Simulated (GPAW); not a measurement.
## A GW run on RbCl (Fm-3m) in GPAW, with inputs changed

Aim: change inputs of a GW run on RbCl (Fm-3m) and see what moves.

Program: GPAW 26.7.0. Level of theory: PBE and many-body steps on it, plane waves. Results are calculated unless marked as measured.

### Step 1. Starting point

It takes space group Fm-3m (No. 225, cubic). The conventional cell has a = 6.579 Å, b = 6.579 Å, c = 6.579 Å, α = 90.00°, β = 90.00°, γ = 90.00°. Rb has 6 Cl at 3.29 Å nearest. Nearest to Cl lie 6 Rb at 3.29 Å. Farther neighbours and most contacts between anions are not listed.

Structure file:

```xyz
2
Lattice="0.0000 3.2895 3.2895 3.2895 0.0000 3.2895 3.2895 3.2895 0.0000" Properties=species:S:1:pos:R:3 pbc="T T T"
Rb    0.0000    0.0000    0.0000
Cl    3.2895    3.2895    3.2895
```

The cell and positions come from the Crystallography Open Database and are kept as given unless a step says otherwise.

### Step 2. Base

This step: GPAW 26.7.0; G0W0 on PBE, plane waves, PAW.

Now the one-shot GW correction: screening in the RPA, then the self-energy of the levels asked for.

The input, run.py:

```python
import json
import numpy as np
from gpaw.mpi import world
from gpaw.response.g0w0 import G0W0

gw = G0W0('full.gpw',
    filename='gw',
    kpts=[0],
    bands=(6, 10),
    ecut=175,
    nbands=374,
    integrate_gamma='WS',
    mpa={'npoles': 4, 'wrange': [0, 40], 'varpi': 20.0, 'eta0': 0.01, 'eta_rest': 1.0, 'alpha': 1})
gw.calculate()
res = {mode: {k: v for k, v in r.items() if k != 'sigma_eskwn'}
       for mode, r in gw.all_results.items()}

if world.rank == 0:
    with open('result.json', 'w') as f:
        json.dump(res, f, default=lambda x: x.tolist())
```

Launch:

```
$ mpirun -n 4 gpaw python run.py
```

Numbers of over 12 decimals in the logs are rounded to 6 here.

The log of the run:

```text
Using integrator: PointIntegrator
FrequencyGridDescriptor(from 0.000+0.010j to 40.000+20.000j eV, 8 points)
Nonperiodic BCs:  [False False False]
Using integrator: PointIntegrator
FrequencyGridDescriptor(from 0.000+0.010j to 40.000+20.000j eV, 8 points)
Nonperiodic BCs:  [False False False]
  ___  _ _ _
 |   || | | |
 | | || | | |
 |__ ||_____|
 |___|

BZ k-points: Symmetries present (total): 48

  [... matrices ...]
64 k-points: 4 x 4 x 4 Monkhorst-Pack grid + [1/8,1/8,1/8]
8 k-points in the irreducible part of the Brillouin zone
       k-points in crystal coordinates                weights
   0:     0.00000000    0.00000000    0.00000000          1/64
   1:     0.25000000    0.25000000    0.00000000          6/64
   2:     0.25000000    0.25000000    0.25000000          8/64
   3:     0.50000000    0.25000000   -0.25000000          6/64
   4:     0.50000000    0.25000000    0.25000000         12/64
   5:     0.50000000    0.50000000    0.00000000          3/64
   6:     0.50000000    0.50000000    0.25000000         24/64
   7:     0.50000000    0.50000000    0.50000000          4/64

Distributing spins, k-points and bands (1 x 1 x 4) over 4 processes
Number of blocks: 1

Quasi particle states:
k-points (IBZ indices): [0]
Band range: (6, 10)
  [... matrices ...]
Computational parameters:
Plane wave cut-off: 175 eV
Number of bands: 374
Coulomb cutoff: None
Broadening: 0.1 eV

fxc modes: GW
Kernel: RPA
Using multipole approximation:
  Number of poles: 4
  Energy range: Re(E[-1]) = 1.470 Hartree
  Imaginary range: Im(E[-1]) = 0.735 Hartree
  Imaginary shift: Im(E[1]) = 0.037 Hartree
  Imaginary Origin shift: Im(E[0])= 0.000 Hartree
Summing all q:

Calculating screened Coulomb potential
No Coulomb truncation
FrequencyGridDescriptor(from 0.000+0.010j to 40.000+20.000j eV, 8 points)
Removing empty qpoint cache files...

Calculating chi0 body with:
    Ground state adapter containing:
    Number of spins: 1
    Number of kpoints: 64
    Number of irreducible kpoints: 8
    Number of completely occupied states: 8
    Number of partially occupied states: 8
    Occupied states memory: 1.6875 M / cpu

    Linear response parametrization:
    q_c: [0.0, 0.0, 0.0]
    Number of frequency points: 8
    Planewave cutoff: 175.0
    Number of bands: 374
    Number of planewaves: 339
    Broadening (eta): 1e-06
    comm.size: 4
    kncomm.size: 4
    blockcomm.size: 1

    Memory estimate of potentially large arrays:
        chi0_wGG: 14.028442 M / cpu
Integrating chi0 body.

Symmetries of q_c:
    Direct symmetries (Uq -> q): 48
    Indirect symmetries (TUq -> q): 0
In total 48 allowed symmetries.

  [... matrices ...]
8 groups of equivalent kpoints. 87.5% reduction.

Integral kind: response function
Integrating chi0 head and wings.

Symmetries of q_c:
    Direct symmetries (Uq -> q): 48
    Indirect symmetries (TUq -> q): 0
In total 48 allowed symmetries.

  [... matrices ...]
8 groups of equivalent kpoints. 87.5% reduction.

Integral kind: response function wings

Calculating chi0 body with:
    Ground state adapter containing:
    Number of spins: 1
    Number of kpoints: 64
    Number of irreducible kpoints: 8
    Number of completely occupied states: 8
    Number of partially occupied states: 8
    Occupied states memory: 1.6875 M / cpu

    Linear response parametrization:
[... the further q-points ...]

Results:
f:      Occupation numbers
eps:     KS-eigenvalues [eV]
vxc:     KS vxc [eV]
exx:     Exact exchange [eV]
sigma:   Self-energies [eV]
dsigma:  Self-energy derivatives
Z:       Renormalization factors
qp:      QP-energies [eV]

k-point 0 (0): (0.000, 0.000, 0.000)                GW
band       f     eps     vxc     exx   sigma  dsigma       Z      qp
                                                                   GW
   6   1.000  -0.219 -16.227 -20.648   1.837  -0.261   0.793  -2.268
   7   1.000  -0.219 -16.227 -20.648   1.837  -0.261   0.793  -2.268
   8   0.000   4.786  -7.697  -4.119  -2.849  -0.150   0.870   5.419
   9   0.000   7.767  -8.240  -3.917  -2.933  -0.158   0.864   8.967
```

Wall time 9.6 min (4 MPI ranks of Arm Neoverse V2, shared host); peak memory 1.9 GiB; 38 min of CPU time.

This step gave:

| Quantity | Value |
| --- | --- |
| G0W0 gap on the points computed | 7.687 eV |
| least direct G0W0 gap on the computed points | 7.687 eV |
| Z at the valence top | 0.7928 |
| Z at the conduction bottom | 0.8696 |
| starting gap on the mesh | 5.005 eV |
| k of the valence top | 0, 0, 0 |
| k of the conduction bottom | 0, 0, 0 |

The gap on the mesh goes from 5.01 eV to 7.69 eV, a correction of +2.68 eV.

### Step 3. Number of poles

Changes to run.py since step 2:

```diff
@@ -12,3 +12,3 @@
     integrate_gamma='WS',
-    mpa={'npoles': 4, 'wrange': [0, 40], 'varpi': 20.0, 'eta0': 0.01, 'eta_rest': 1.0, 'alpha': 1})
+    mpa={'npoles': 6, 'wrange': [0, 60], 'varpi': 20.0, 'eta0': 0.01, 'eta_rest': 1.0, 'alpha': 1})
 gw.calculate()
```

Launch:

```
$ mpirun -n 4 gpaw python run.py
```

The log of the run:

```text
Using integrator: PointIntegrator
FrequencyGridDescriptor(from 0.000+0.010j to 60.000+20.000j eV, 12 points)
Nonperiodic BCs:  [False False False]
Using integrator: PointIntegrator
FrequencyGridDescriptor(from 0.000+0.010j to 60.000+20.000j eV, 12 points)
Nonperiodic BCs:  [False False False]
  ___  _ _ _
 |   || | | |
 | | || | | |
 |__ ||_____|
 |___|

BZ k-points: Symmetries present (total): 48

  [... matrices ...]
64 k-points: 4 x 4 x 4 Monkhorst-Pack grid + [1/8,1/8,1/8]
8 k-points in the irreducible part of the Brillouin zone
       k-points in crystal coordinates                weights
   0:     0.00000000    0.00000000    0.00000000          1/64
   1:     0.25000000    0.25000000    0.00000000          6/64
   2:     0.25000000    0.25000000    0.25000000          8/64
[...]
6:     0.50000000    0.50000000    0.25000000         24/64
   7:     0.50000000    0.50000000    0.50000000          4/64

Distributing spins, k-points and bands (1 x 1 x 4) over 4 processes
Number of blocks: 1

Quasi particle states:
k-points (IBZ indices): [0]
Band range: (6, 10)
  [... matrices ...]
Computational parameters:
Plane wave cut-off: 175 eV
Number of bands: 374
Coulomb cutoff: None
Broadening: 0.1 eV

fxc modes: GW
Kernel: RPA
Using multipole approximation:
  Number of poles: 6
  Energy range: Re(E[-1]) = 2.205 Hartree
  Imaginary range: Im(E[-1]) = 0.735 Hartree
  Imaginary shift: Im(E[1]) = 0.037 Hartree
  Imaginary Origin shift: Im(E[0])= 0.000 Hartree
Summing all q:

Calculating screened Coulomb potential
No Coulomb truncation
FrequencyGridDescriptor(from 0.000+0.010j to 60.000+20.000j eV, 12 points)
Removing empty qpoint cache files...

Calculating chi0 body with:
    Ground state adapter containing:
    Number of spins: 1
    Number of kpoints: 64
    Number of irreducible kpoints: 8
    Number of completely occupied states: 8
    Number of partially occupied states: 8
    Occupied states memory: 1.6875 M / cpu

    Linear response parametrization:
    q_c: [0.0, 0.0, 0.0]
    Number of frequency points: 12
    Planewave cutoff: 175.0
    Number of bands: 374
    Number of planewaves: 339
    Broadening (eta): 1e-06
    comm.size: 4
    kncomm.size: 4
    blockcomm.size: 1

    Memory estimate of potentially large arrays:
        chi0_wGG: 21.042664 M / cpu
Integrating chi0 body.

Symmetries of q_c:
    Direct symmetries (Uq -> q): 48
    Indirect symmetries (TUq -> q): 0
In total 48 allowed symmetries.

  [... matrices ...]
8 groups of equivalent kpoints. 87.5% reduction.

Integral kind: response function
Integrating chi0 head and wings.

Symmetries of q_c:
    Direct symmetries (Uq -> q): 48
    Indirect symmetries (TUq -> q): 0
In total 48 allowed symmetries.

  [... matrices ...]
8 groups of equivalent kpoints. 87.5% reduction.

Integral kind: response function wings

Calculating chi0 body with:
    Ground state adapter containing:
    Number of spins: 1
    Number of kpoints: 64
    Number of irreducible kpoints: 8
    Number of completely occupied states: 8
    Number of partially occupied states: 8
    Occupied states memory: 1.6875 M / cpu

    Linear response parametrization:
[... the further q-points ...]

Results:
f:      Occupation numbers
eps:     KS-eigenvalues [eV]
vxc:     KS vxc [eV]
exx:     Exact exchange [eV]
sigma:   Self-energies [eV]
dsigma:  Self-energy derivatives
Z:       Renormalization factors
qp:      QP-energies [eV]

k-point 0 (0): (0.000, 0.000, 0.000)                GW
band       f     eps     vxc     exx   sigma  dsigma       Z      qp
                                                                   GW
   6   1.000  -0.219 -16.227 -20.648   1.691  -0.254   0.797  -2.397
   7   1.000  -0.219 -16.227 -20.648   1.691  -0.254   0.797  -2.397
   8   0.000   4.786  -7.697  -4.119  -2.870  -0.148   0.871   5.403
   9   0.000   7.767  -8.240  -3.917  -2.953  -0.156   0.865   8.952
```

Elapsed: 7.6 min, on 4 MPI ranks; peak memory 3.4 GiB; 30 min of CPU time.

Numbers from this step:

- G0W0 gap on the points computed: 7.799 eV
- least direct G0W0 gap on the computed points: 7.799 eV
- Z at the valence top: 0.7975
- Z at the conduction bottom: 0.8712
- starting gap on the mesh: 5.005 eV
- k of the valence top: 0, 0, 0
- k of the conduction bottom: 0, 0, 0

Against G0W0 in GPAW (4×4×4 mesh, 374 bands, screening to 175 eV, multipole), the gap moves by +0.112 eV.

### Step 4. Side by side

Times are wall times on 4 MPI ranks of Arm Neoverse V2, shared host, good to a factor of about two.

```
            run   mesh  bands  screening cutoff (eV)  DFT gap (eV)  gap on the mesh (eV)  direct (eV)     time
           base  4×4×4    374                    175         5.005                 7.687        7.687  9.6 min
number of poles  4×4×4    374                    175         5.005                 7.799        7.799  7.6 min
```

### Step 5. Summary of results

* base: 7.687 eV
* number of poles: 7.799 eV
* known limits: not at the basis limit; no spin-orbit coupling

Number of poles: +0.112 eV against base. Bands and cutoff are finite, so the gap is not at the basis limit. The miss can reach some tenths of an eV and take either sign; the mesh is an error of its own. These stock PAW sets were not made for GW. In the G0W0 runs levels were corrected at 1 k point alone, so a gap called «on the mesh» is the least over those, and an edge elsewhere would be missed. The many-body steps are scalar-relativistic: spin-orbit coupling is not in them.

[Paths, hosts, dates, memory and timing lines, banners, echoed tables and standing remarks are left out of the program output.]

[Logs are printed without paths, hosts, clocks, repeated set-up lines and the standing remarks that a program may print on its own settings, such as how far it seeks lower states.]

[Runs of the session that timed out or met a known fault of the program may be left out.]

[Hosts, paths, dates, database ids (printed as entryN), source tags and the programs' standing remarks are cut or masked in the printed files.]
